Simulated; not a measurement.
**The valence band of Nb3Sn as photoemission sees it**

Aim: the valence spectrum of Nb3Sn from He I to hard X-rays, and which orbitals make each feature.

Method: DFT, PBEsol, plane-wave PAW, default files, scalar-relativistic, in the first sound run; inputs show where later runs differ.

## 1. The structure

The structure is cubic, space group Pm-3n (No. 223). The conventional cell has a = 5.282 Å, b = 5.282 Å, c = 5.282 Å, α = 90.00°, β = 90.00°, γ = 90.00°. Nearest to Sn lie 12 Nb at 2.95 Å. Nearest to Nb lie 2 Nb at 2.64 Å and 4 Sn at 2.95 Å. Farther neighbours are not listed.

## 2. Self-consistent run, DOS and bands

The base run gives the projected DOS, from which the spectra are built. The DOS is taken on a denser mesh than the density.

input.yaml reads:

```yaml
crystal:
  lattice:
    - [5.2821, 0.0, 0.0]
    - [0.0, 5.2821, 0.0]
    - [0.0, 0.0, 5.2821]
  atoms:
    - { symbol: Sn, position: [0.5, 0.5, 0.5] }
    - { symbol: Sn, position: [0.0, 0.0, 0.0] }
    - { symbol: Nb, position: [0.0, 0.5, 0.25] }
    - { symbol: Nb, position: [0.0, 0.5, 0.75] }
    - { symbol: Nb, position: [0.5, 0.25, 0.0] }
    - { symbol: Nb, position: [0.75, 0.0, 0.5] }
    - { symbol: Nb, position: [0.5, 0.75, 0.0] }
    - { symbol: Nb, position: [0.25, 0.0, 0.5] }
kpoints:
  mp_grid: { grid: [6, 6, 6] }
  band_path:
    path:
      - [[0.0, 0.0, 0.0], [0.0, 0.5, 0.0], [0.5, 0.5, 0.0], [0.0, 0.0, 0.0], [0.5, 0.5, 0.5], [0.0, 0.5, 0.0]]
      - [[0.5, 0.5, 0.5], [0.5, 0.5, 0.0]]
    npoints: 15
scf:
  occupations: { method: fermi_dirac, width: 0.05 }
  n_extra_bands: 20
hamiltonian:
  xc: pbesol
  pseudopotentials: { kind: paw }
output:
  forces: true
  stress: true
  dos:
    projected: true
    de: 0.05
    e_range: [-30, 12]
    nscf_kmesh: { grid: [10, 10, 10] }
  fatbands: true
```

Run with:

```bash
$ dft run input.yaml --threads 4 --pin off --max-ram 8192MiB --backend cpu --events-out ev --progress --plain --runs-dir out
```

Numbers of over 12 decimals in the logs are rounded to 6 here.

Output:

```text
scf.n_extra_bands = 20 over 53 filled bands (N_el = 106.0): the run solves 73 bands
Engine: dft, aarch64-unknown-linux-gnu
Pseudopotentials: kind: paw
Pseudopotential: Sn, paw, valence charge 14, recommended cutoff 420 eV (normal), Sn.paw
Pseudopotential: Nb, paw, valence charge 13, recommended cutoff 420 eV (normal), Nb.paw
Functional definition: PBEsol
  exchange = pbesol_x
  correlation = pbesol_c
Crystal: 8 atoms, lattice volume = 147.374 Å³
Basis set: ecut = 420 eV, 2897 PW (Γ), exchange–correlation on 72×72×72 points (8 copies of the dense FFT grid, shifted against one another)
Bands: 73, of which v1, the nominal top of the filled ones, is band 53 counted from 1 (52 counted from 0)
Symmetry: 48 space group operations
Space group: Pm-3n (ITA 223), of the structure as read, at distance tolerance 5.3e-5 Å
k-points: 20 of 216
Non-local potential: Sn, projectors of the file, l = 0: 2, l = 1: 2, l = 2: 2, l = 3: 2
Non-local potential: Nb, projectors of the file, l = 0: 3, l = 1: 2, l = 2: 2, l = 3: 1
PAW form: soft (Blöchl's): semilocal exchange-correlation on the pseudo side does not see the compensation charge
PAW frozen core: Sn, regenerated for the run's functional, and the local potential with it (the file was generated under x = pbe(κ = 0.804, μ = 0.219515), c = pbe(β = 0.066725))
PAW frozen core: Nb, regenerated for the run's functional, and the local potential with it (the file was generated under x = pbe(κ = 0.804, μ = 0.219515), c = pbe(β = 0.066725))
PAW one-centre angular grid: Sn, 590 points (default); XC on 64 Gauss nodes
PAW one-centre angular grid: Nb, 590 points (default); XC on 64 Gauss nodes
Initial density: superposition of atomic densities (neutral atoms: chi_scale 0, normalization atom), corrected by the library's trained network
Initial wavefunctions: pseudopotential atomic-orbital guess
Functional: x = pbesol(κ = 0.804, μ = 0.123457), c = pbesol(β = 0.046)
SCF iter   1: F=—  HF=-38874.070591 eV  |F-HF|=—  |Δ(HF+E_count)|=         —  Δρ=6.60e-3  dr2=6.39e-2  ethr=1.77e-3  ⟨swp⟩=6.0  Hψ=5685  notcnv=0  defer=27
preconditioner: auto → Kerker (q_TF=auto, 2.582 Å⁻¹)  [metal: Δε(μ)=0.036 eV  Ē_g=11.998 eV  σ=0.050 eV  W_gap=0.17  n_scr=32 (ndim 8)  ℏωp=23.3 eV  f_vac=0.000  D(μ)=12.95/eV (n_scr^D=170)]
SCF iter   2: F=—  HF=-38874.054228 eV  |F-HF|=—  |Δ(HF+E_count)|=   1.64e-2  Δρ=3.57e-3  dr2=2.05e-2  ethr=6.03e-5  ⟨swp⟩=1.1  Hψ=1681  notcnv=0  defer=148
SCF iter   3: F=—  HF=-38874.047102 eV  |F-HF|=—  |Δ(HF+E_count)|=   7.13e-3  Δρ=4.50e-4  dr2=2.69e-4  ethr=1.93e-5  ⟨swp⟩=2.1  Hψ=1736  notcnv=0  defer=148
SCF iter   4: F=—  HF=-38874.047047 eV  |F-HF|=—  |Δ(HF+E_count)|=   5.43e-5  Δρ=1.13e-4  dr2=1.42e-5  ethr=2.54e-7  ⟨swp⟩=2.1  Hψ=2133  notcnv=0  defer=148
SCF iter   5: F=—  HF=-38874.047174 eV  |F-HF|=—  |Δ(HF+E_count)|=   1.26e-4  Δρ=2.31e-5  dr2=6.35e-7  ethr=1.33e-8  ⟨swp⟩=2.0  Hψ=1748  notcnv=0  defer=149
SCF iter   6: F=-38874.047174 eV  HF=-38874.047174 eV  |F-HF|=8.37e-9  |Δ(HF+E_count)|=   1.09e-7  Δρ=3.84e-6  dr2=2.04e-8  ethr=9.43e-11  ⟨swp⟩=9.4  Hψ=6365  notcnv=0
SCF 1 converged in 6 iterations: F = -38874.047174 eV  dr2 = 2.04e-8
  greatest PAW one-centre occupation: 0.998 electrons in one spin orbital (limit 2), on the Nb atom at site 6 (counted from 0), in its partial waves of l = 0
NSCF: frozen V_eff on 92 k-points
NSCF: frozen V_eff on 56 k-points
SCF converged after 6 iterations
Free energy (F): -38874.047174 eV
Harris-Foulkes:  -38874.047174 eV  (|F-HF|=8.37e-9)
Internal energy: -38873.942434 eV  (E = F + TS)
E sigma→0 (E₀):  -38873.994804 eV
Entropy (-TS):   -0.104740 eV (-13.092 meV/atom)
Fermi energy:    17.144270 eV
--- Per-component energies (eV) ---
  E_band       = -443.659074
  E_kinetic    = 2749.300447
  E_local      = -5392.682951  (includes V_loc(G=0)·N_el)
  E_nonlocal   = 671.687586
  E_hartree    = 2186.849788
  E_xc         = -1806.083658
  E_vxc        = -1470.718843  (∫ρ·V_xc dr)
  E_paw        = -26245.119628  (= ΣΔE_a)
  E_vpaw       = -1374.942823  (= ΣTr[D̂ρ^β])
  E_aug_tail   = 0.000030  (compensation charges beyond the density's cutoff)
  E_ewald      = -11039.595982
  E_core_change = 1.701933  (= ΣΔE_core)
  E_smearing   = -0.104740  (= −TS)
  E_closure    = -0.000000  (closes the sum)
  Σ components = -38874.047174   (vs F -38874.047174, Δ=0.00e0)
--- Forces (eV/Å), atoms counted from 1 ---
  atom   1  Sn     0.00000000    -0.00000000     0.00000000
  atom   2  Sn     0.00000000     0.00000000     0.00000000
  atom   3  Nb     0.00000000    -0.00000000     0.00000000
  atom   4  Nb    -0.00000000     0.00000000    -0.00000000
  atom   5  Nb     0.00000000     0.00000000     0.00000000
  atom   6  Nb     0.00000000    -0.00000000     0.00000000
  atom   7  Nb    -0.00000000    -0.00000000     0.00000000
  atom   8  Nb    -0.00000000     0.00000000     0.00000000
  max |Σ_I F_I| component: 1.60e-17 eV/Å
--- Stress (GPa, compression-positive) ---
       -2.350643       0.000000       0.000000
        0.000000      -2.350643       0.000000
        0.000000       0.000000      -2.350643
  P = ⅓ Tr σ = -2.3506 GPa (-23.506 kbar)
--- Band table (eV; the first three rows and the last of 20) ---
  k-point 0: bands = [... 49 lower, 16.5970, 16.5970, 16.5970, 17.0769, 17.0769, 19.5263, 19.5263, 19.5263, ... 16 higher]
  k-point 1: bands = [... 49 lower, 16.5777, 16.6464, 16.6464, 17.1336, 17.1427, 19.2573, 19.4263, 19.4263, ... 16 higher]
  k-point 2: bands = [... 49 lower, 16.4911, 16.4953, 16.4953, 17.0272, 17.1098, 18.4377, 19.3062, 19.3062, ... 16 higher]
  k-point 19: bands = [... 49 lower, 17.1662, 17.1662, 17.1662, 17.2691, 17.2691, 17.2691, 17.2691, 17.2691, ... 16 higher]
```

It took 21 s on 4 threads of Arm Neoverse V2, shared host; peak memory 0.81 GiB.

In the SCF lines HF is the Harris–Foulkes energy and dr2 the Hartree energy of the density residual, in eV; the loop may stop once dr2 is under the threshold and the program's other checks hold. Hψ counts applications of the Hamiltonian.

This step gave:

| Property | Result |
| --- | --- |
| free energy | -38874.0472 eV |
| energy at zero smearing | -38873.9948 eV |
| smearing term TS | 0.1047 eV |
| Fermi energy | 17.14 eV |
| symmetry operations | 48 |
| pressure | -2.351 GPa |
| zero of energy | Fermi level |
| share of occupied states in no projected shell | 0.0066 of the occupied states in the window |
| DOS at the Fermi level | 17.21 states/eV/cell |

Electronic bands along the path, in eV, zero at the Fermi level; # counts the bands kept:

| point | #16 | #17 | #18 | #19 | #20 | #21 | #22 | #23 |
| --- | --- | --- | --- | --- | --- | --- | --- | --- |
| Γ | -0.54 | -0.54 | -0.54 | -0.06 | -0.06 | 2.39 | 2.39 | 2.39 |
| 0.47 of the way | -0.58 | -0.51 | -0.51 | 0.01 | 0.02 | 1.80 | 2.22 | 2.22 |
| X | -1.02 | -0.84 | -0.84 | -0.37 | -0.37 | 1.53 | 1.53 | 2.19 |
| 0.47 of the way | -0.50 | -0.46 | -0.42 | -0.16 | -0.16 | 1.21 | 1.43 | 1.48 |
| M | 0.10 | 0.17 | 0.17 | 0.20 | 0.58 | 0.64 | 0.64 | 0.77 |
| 0.53 of the way | -0.52 | -0.47 | -0.39 | -0.12 | 0.10 | 1.38 | 1.82 | 2.13 |
| Γ | -0.54 | -0.54 | -0.54 | -0.06 | -0.06 | 2.39 | 2.39 | 2.39 |
| 0.47 of the way | -0.50 | -0.50 | -0.32 | -0.15 | -0.15 | 1.15 | 1.15 | 2.24 |
| R | 0.03 | 0.03 | 0.03 | 0.13 | 0.13 | 0.13 | 0.13 | 0.13 |
| 0.47 of the way | -0.59 | -0.28 | -0.28 | 0.04 | 0.04 | 0.60 | 0.60 | 1.17 |
| X | -1.02 | -0.84 | -0.84 | -0.37 | -0.37 | 1.53 | 1.53 | 2.19 |
| jump to R | 0.03 | 0.03 | 0.03 | 0.13 | 0.13 | 0.13 | 0.13 | 0.13 |
| 0.47 of the way | -0.02 | -0.02 | 0.10 | 0.10 | 0.15 | 0.27 | 0.55 | 0.55 |
| M | 0.10 | 0.17 | 0.17 | 0.20 | 0.58 | 0.64 | 0.64 | 0.77 |

Of the projections kept (Sn s, Sn p, Nb s, Nb d, not projected), the largest for each band there; the rest of the weight can lie on other orbitals:

| point | #16 | #17 | #18 | #19 | #20 | #21 | #22 | #23 |
| --- | --- | --- | --- | --- | --- | --- | --- | --- |
| Γ | Nb d 0.95 | Nb d 0.95 | Nb d 0.95 | Nb d 0.87 | Nb d 0.87 | Nb d 0.99 | Nb d 0.99 | Nb d 0.99 |
| X | Nb d 0.95 | Nb d 0.97 | Nb d 0.97 | Nb d 0.84 | Nb d 0.84 | Nb d 0.89 | Nb d 0.89 | Nb d 0.97 |
| M | Nb d 0.79 | Nb d 0.98 | Nb d 0.98 | Nb d 0.49 | Nb d 0.98 | Nb d 0.95 | Nb d 0.95 | Nb d 0.94 |
| Γ | Nb d 0.95 | Nb d 0.95 | Nb d 0.95 | Nb d 0.87 | Nb d 0.87 | Nb d 0.99 | Nb d 0.99 | Nb d 0.99 |
| R | Nb d 0.97 | Nb d 0.97 | Nb d 0.97 | Nb d 0.87 | Nb d 0.87 | Nb d 0.87 | Nb d 0.87 | Nb d 0.87 |
| X | Nb d 0.95 | Nb d 0.97 | Nb d 0.97 | Nb d 0.84 | Nb d 0.84 | Nb d 0.89 | Nb d 0.89 | Nb d 0.97 |

The DOS has structure finer than the step of the table below, so its rows give means over 1 eV, whole bins alone (the curve runs from -30.0 to 5.33 eV). Peaks (eV: height): total -20.7: 172; Nb 4d -1.8: 13.8, -0.5: 13.3, 0.0: 15.0, 3.7: 14.4; Sn 5p -4.4: 2.45, -3.5: 2.76, -2.9: 2.37, -1.9: 1.52; Nb 5s -8.0: 1.16, -4.5: 2.43, -3.5: 1.05, 4.9: 0.895; Sn 5s -7.9: 6.34, 3.7: 0.865.

* holds the states left over by the projection beside any projected weight of its own. Table of DOS by E, zero at the Fermi level; means over each step; 7 of 8 lines; values in states/eV/cell:

| E (eV) | total | Nb 4d | Sn 5p | Nb 5s | Sn 5s | Nb 5p* | Sn 4d |
| --- | --- | --- | --- | --- | --- | --- | --- |
| -29 | 0.0429 | 1.7e-5 | 1.0e-5 | 4.6e-6 | 0 | 0 | 0 |
| -28 | 0 | 0 | 0 | 0 | 0 | 0 | 0 |
| -27 | 0 | 0 | 0 | 0 | 0 | 0 | 0 |
| -26 | 0 | 0 | 0 | 0 | 0 | 0 | 0 |
| -25 | 0 | 0 | 0 | 0 | 0 | 0 | 0 |
| -24 | 0 | 0 | 0 | 0 | 0 | 0 | 0 |
| -23 | 0 | 0 | 0 | 0 | 0 | 0 | 0 |
| -22 | 0 | 0 | 0 | 0 | 0 | 0 | 0 |
| -21 | 20.0 | 0.0624 | 4.3e-4 | 0.0188 | 2.1e-5 | 0.0147 | 19.9 |
| -20 | 0 | 0 | 0 | 0 | 0 | 0 | 0 |
| -19 | 0 | 0 | 0 | 0 | 0 | 0 | 0 |
| -18 | 0 | 0 | 0 | 0 | 0 | 0 | 0 |
| -17 | 0 | 0 | 0 | 0 | 0 | 0 | 0 |
| -16 | 0 | 0 | 0 | 0 | 0 | 0 | 0 |
| -15 | 0 | 0 | 0 | 0 | 0 | 0 | 0 |
| -14 | 0 | 0 | 0 | 0 | 0 | 0 | 0 |
| -13 | 0 | 0 | 0 | 0 | 0 | 0 | 0 |
| -12 | 0 | 0 | 0 | 0 | 0 | 0 | 0 |
| -11 | 0 | 0 | 0 | 0 | 0 | 0 | 0 |
| -10 | 0 | 0 | 0 | 0 | 0 | 0 | 0 |
| -9 | 0.580 | 0.0344 | 0.00578 | 0.297 | 0.234 | 0.00898 | 0 |
| -8 | 3.42 | 0.830 | 0.0218 | 0.605 | 1.88 | 0.0809 | 0 |
| -7 | 0 | 0 | 0 | 0 | 1.1e-5 | 0 | 0 |
| -6 | 0 | 0 | 0 | 0 | 0 | 0 | 0 |
| -5 | 0.795 | 0.258 | 0.255 | 0.252 | 0.0135 | 0.0160 | 3.4e-4 |
| -4 | 4.05 | 1.61 | 1.29 | 0.999 | 0.0567 | 0.0878 | 0.00345 |
| -3 | 7.25 | 4.54 | 2.09 | 0.469 | 0.00970 | 0.139 | 0.00806 |
| -2 | 8.80 | 7.32 | 0.805 | 0.413 | 0.0618 | 0.182 | 0.0140 |
| -1 | 6.87 | 6.03 | 0.383 | 0.218 | 0.0394 | 0.184 | 0.0121 |
| 0 | 8.77 | 7.55 | 0.531 | 0.311 | 0.0584 | 0.309 | 0.0172 |
| 1 | 3.99 | 3.60 | 0.186 | 0.0502 | 0.0186 | 0.125 | 0.00815 |
| 2 | 6.31 | 5.61 | 0.292 | 0.144 | 0.0524 | 0.207 | 0.00740 |
| 3 | 10.3 | 8.83 | 0.426 | 0.408 | 0.244 | 0.375 | 0.00745 |
| 4 | 9.64 | 8.02 | 0.412 | 0.452 | 0.475 | 0.279 | 0.00382 |

Simulated valence spectra by photon energy, shown to 13 eV, since a deeper line would dwarf them at some energies; the 100 % can be that line's tail at the edge; this run's widths, added to any smearing of the DOS itself: Gaussian 0.2 eV, Lorentzian 0.1 eV plus 0.08 an eV of depth. Table of intensity by binding energy, zero at the Fermi level; values in % of the maximum within 13 eV:

| binding energy (eV) | 21.2 eV | 100 eV | 1486.7 eV | 5950 eV | 8047.8 eV |
| --- | --- | --- | --- | --- | --- |
| -1.0 | 1.83 | 5.35 | 2.65 | 2.50 | 1.83 |
| -0.5 | 4.15 | 6.98 | 5.02 | 4.35 | 3.14 |
| 0.0 | 64.8 | 44.6 | 65.9 | 50.9 | 35.9 |
| 0.5 | 97.1 | 59.7 | 97.1 | 69.9 | 47.7 |
| 1.0 | 51.6 | 34.8 | 52.0 | 37.9 | 26.2 |
| 1.5 | 76.2 | 49.4 | 77.1 | 59.2 | 41.4 |
| 2.0 | 76.0 | 55.3 | 78.5 | 65.9 | 47.6 |
| 2.5 | 44.6 | 39.2 | 49.6 | 52.9 | 40.0 |
| 3.0 | 46.1 | 45.4 | 53.7 | 66.1 | 51.3 |
| 3.5 | 33.7 | 44.5 | 42.0 | 59.6 | 48.0 |
| 4.0 | 17.1 | 39.0 | 25.0 | 45.1 | 38.5 |
| 4.5 | 16.2 | 46.2 | 25.6 | 51.7 | 45.2 |
| 5.0 | 4.76 | 19.0 | 8.49 | 16.1 | 13.9 |
| 5.5 | 2.06 | 13.7 | 4.65 | 8.41 | 7.31 |
| 6.0 | 1.39 | 14.0 | 4.04 | 7.91 | 7.07 |
| 6.5 | 1.24 | 16.8 | 4.46 | 10.3 | 9.56 |
| 7.0 | 1.62 | 24.8 | 6.47 | 18.4 | 17.8 |
| 7.5 | 3.74 | 54.6 | 14.7 | 50.7 | 50.4 |
| 8.0 | 6.64 | 99.3 | 26.8 | 99.0 | 99.0 |
| 8.5 | 3.16 | 64.6 | 16.1 | 58.5 | 58.2 |
| 9.0 | 1.35 | 38.5 | 8.85 | 28.9 | 28.3 |
| 9.5 | 0.705 | 25.5 | 5.52 | 13.9 | 13.1 |
| 10.0 | 0.454 | 21.4 | 4.41 | 8.38 | 7.46 |
| 10.5 | 0.332 | 20.9 | 4.13 | 6.34 | 5.32 |
| 11.0 | 0.260 | 21.7 | 4.17 | 5.48 | 4.35 |
| 11.5 | - | 23.2 | 4.37 | 5.13 | 3.88 |
| 12.0 | - | 25.3 | 4.69 | 5.07 | 3.69 |
| 12.5 | - | 28.1 | 5.13 | 5.22 | 3.67 |

Maxima picked by a test of local sharpness, so broad peaks and shoulders can be missing; peaks within 0.45 eV of a curve's cut are left out. Valence peaks, by row:

| photon energy (eV) | binding energy (eV) | height (% of the maximum within 13 eV) | main shell | its share (%) |
| --- | --- | --- | --- | --- |
| 21.2 | 7.95 | 6.812 | Nb 4d | 97.96 |
| 21.2 | 4.3 | 18.98 | Nb 4d | 82.39 |
| 21.2 | 2.8 | 49.34 | Nb 4d | 90.67 |
| 21.2 | 1.8 | 95.73 | Nb 4d | 97.35 |
| 21.2 | 0.45 | 100 | Nb 4d | 98.04 |
| 21.2 | 0.2 | 95.36 | Nb 4d | 97.81 |
| 100 | 20.7 | 2353 | Sn 4d | 99.96 |
| 100 | 7.95 | 100 | Sn 5s | 75.69 |
| 100 | 4.35 | 51.24 | Nb 5s | 49.11 |
| 100 | 3.3 | 48.3 | Nb 5s | 29 |
| 100 | 1.8 | 64.82 | Nb 4d | 48.76 |
| 100 | 0.45 | 61.48 | Nb 4d | 54.09 |
| 100 | 0.15 | 62.76 | Nb 4d | 50.2 |
| 1487 | 20.7 | 398.7 | Sn 4d | 99.72 |
| 1487 | 7.95 | 27.11 | Sn 5s | 62.17 |
| 1487 | 4.3 | 29.35 | Nb 4d | 49.33 |
| 1487 | 2.8 | 56.18 | Nb 4d | 73.74 |
| 1487 | 1.8 | 97.56 | Nb 4d | 88.46 |
| 1487 | 0.45 | 100 | Nb 4d | 90.79 |
| 1487 | 0.2 | 96.3 | Nb 4d | 89.71 |
| 5950 | 20.7 | 317.1 | Sn 4d | 99.3 |
| 5950 | 7.95 | 100 | Sn 5s | 86.06 |
| 5950 | 4.35 | 58.7 | Sn 5p | 41.95 |
| 5950 | 3.25 | 67.6 | Sn 5p | 53.87 |
| 5950 | 1.8 | 78.32 | Nb 4d | 54.97 |
| 5950 | 0.45 | 72.14 | Nb 4d | 62.79 |
| 5950 | 0.15 | 73.74 | Nb 4d | 58.19 |
| 8048 | 20.7 | 193.1 | Sn 4d | 99.09 |
| 8048 | 7.95 | 100 | Sn 5s | 88.21 |
| 8048 | 4.35 | 51.15 | Sn 5p | 40.28 |
| 8048 | 3.3 | 53.54 | Sn 5p | 56.46 |
| 8048 | 1.8 | 55.85 | Nb 4d | 43.37 |
| 8048 | 0.45 | 49.28 | Nb 4d | 51.71 |
| 8048 | 0.15 | 51.8 | Nb 4d | 46.6 |

Shapes are the site's partial DOS without matrix elements, which overweights lines from ligand s bands. The intensity, Nb L-beta2 by emission energy less the core level's binding energy, zero at the Fermi level; read off at these points:

emission energy less the core level's binding energy (eV), intensity, Nb L-beta2 (% of the unpolarised maximum) and a bar:
```
    -29.0        0.3 
    -28.0        0.3 
    -27.0        0.3 
    -26.0        0.3 
    -25.0        0.3 
    -24.0        0.4 
    -23.0        0.4 
    -22.0        0.5 
    -21.0        0.7 
    -20.0        0.7 
    -19.0        0.7 
    -18.0        0.7 
    -17.0        0.8 
    -16.0        0.9 
    -15.0        1.0 
    -14.0        1.2 
    -13.0        1.4 
    -12.0        1.8 
    -11.0        2.4 #
    -10.0        3.5 #
     -9.0        5.8 ##
     -8.0        8.8 ###
     -7.0        9.0 ###
     -6.0       11.6 ###
     -5.0       21.0 ######
     -4.0       40.1 ############
     -3.0       67.1 ####################
     -2.0       94.1 ############################
     -1.5      100.0 ##############################
     -1.0       97.8 #############################
      0.0       73.3 ######################
      1.0       28.4 ########
```

Shapes are the site's partial DOS without matrix elements, which overweights lines from ligand s bands. Emission peaks, by row:

| line | energy (eV) | height (%) |
| --- | --- | --- |
| Nb L-beta2 | -1.5 | 100 |

The spectra weight each projected shell by its atomic cross section (Dirac–Hartree–Slater) and angular factor, for linear light with the analyser at 0° from the polarisation. Broadening, on top of any smearing of the DOS itself: a Gaussian of 0.2 eV and a Lorentzian of 0.1 eV plus 0.08 times the binding energy (full widths), Fermi edge at 300 K. Curves are cut 10 eV under the photon energy, above any shell that the free atom's threshold puts out of reach, or at the lower edge of the window: 11.2 eV at 21.2 eV, 30 eV at 100 eV, 30 eV at 1486.7 eV, 30 eV at 5950 eV and 30 eV at 8047.8 eV. A star in tables and legends marks shells that hold the states left over by the projection (0.7 % of the filled ones), a stand-in for orbitals that the files don't project on. Dipole terms alone, which is rough above 3 keV; no background, satellites or final-state effects.

How the area divides among the shells (%):

| shell | 21.2 eV | 100 eV | 1486.7 eV | 5950 eV | 8047.8 eV |
| --- | --- | --- | --- | --- | --- |
| Sn 5s | 0.0 | 1.9 | 1.9 | 9.6 | 14.0 |
| Sn 5p | 4.9 | 0.5 | 2.3 | 7.0 | 8.4 |
| Sn 4d | 0.0 | 94.0 | 71.9 | 56.6 | 49.1 |
| Nb 5s | 0.1 | 1.2 | 0.9 | 4.3 | 6.2 |
| Nb 4p | 0.0 | 1.0 | 6.4 | 14.1 | 15.7 |
| Nb 4d | 94.9 | 1.3 | 16.5 | 8.2 | 6.6 |

The window's lower edge cuts through Nb 4p, so the shares at energies that reach it are artefacts of the cut.

Cross sections used, in Mb an electron:

| shell | 21.2 eV | 100 eV | 1486.7 eV | 5950 eV | 8047.8 eV |
| --- | --- | --- | --- | --- | --- |
| Sn 5s | 0.0091 | 0.032 | 6.1e-4 | 4.4e-5 | 2.4e-5 |
| Sn 5p | 0.64 | 0.012 | 3.7e-4 | 1.7e-5 | 7.9e-6 |
| Sn 4d | - | 0.20 | 0.0037 | 5.0e-5 | 1.7e-5 |
| Nb 5s | 0.024 | 0.014 | 2.0e-4 | 1.3e-5 | 7.0e-6 |
| Nb 4p | - | 0.070 | 0.0026 | 9.4e-5 | 4.0e-5 |
| Nb 4d | 5.1 | 0.023 | 6.5e-4 | 5.9e-6 | 1.8e-6 |

At the Fermi level the DOS is 17.21 states/eV a cell, and on the broadened curves Nb 4d holds 85 % of the total there.

[end of part 1 of 3]

[Logs are printed without paths, hosts, clocks, repeated set-up lines and the standing remarks that a program may print on its own settings, such as how far it seeks lower states.]

[Hosts, paths, dates, database ids (printed as entryN), source tags and the programs' standing remarks are cut or masked in the printed files.]

[Maps of the electrostatic potential energy from the program leave out the sawtooth potential of an applied field or a dipole correction, so their vacuum need not be flat; work functions include it.]

[Peak lists hold at most the 14 tallest peaks of each spectrum; further lines can be left out.]
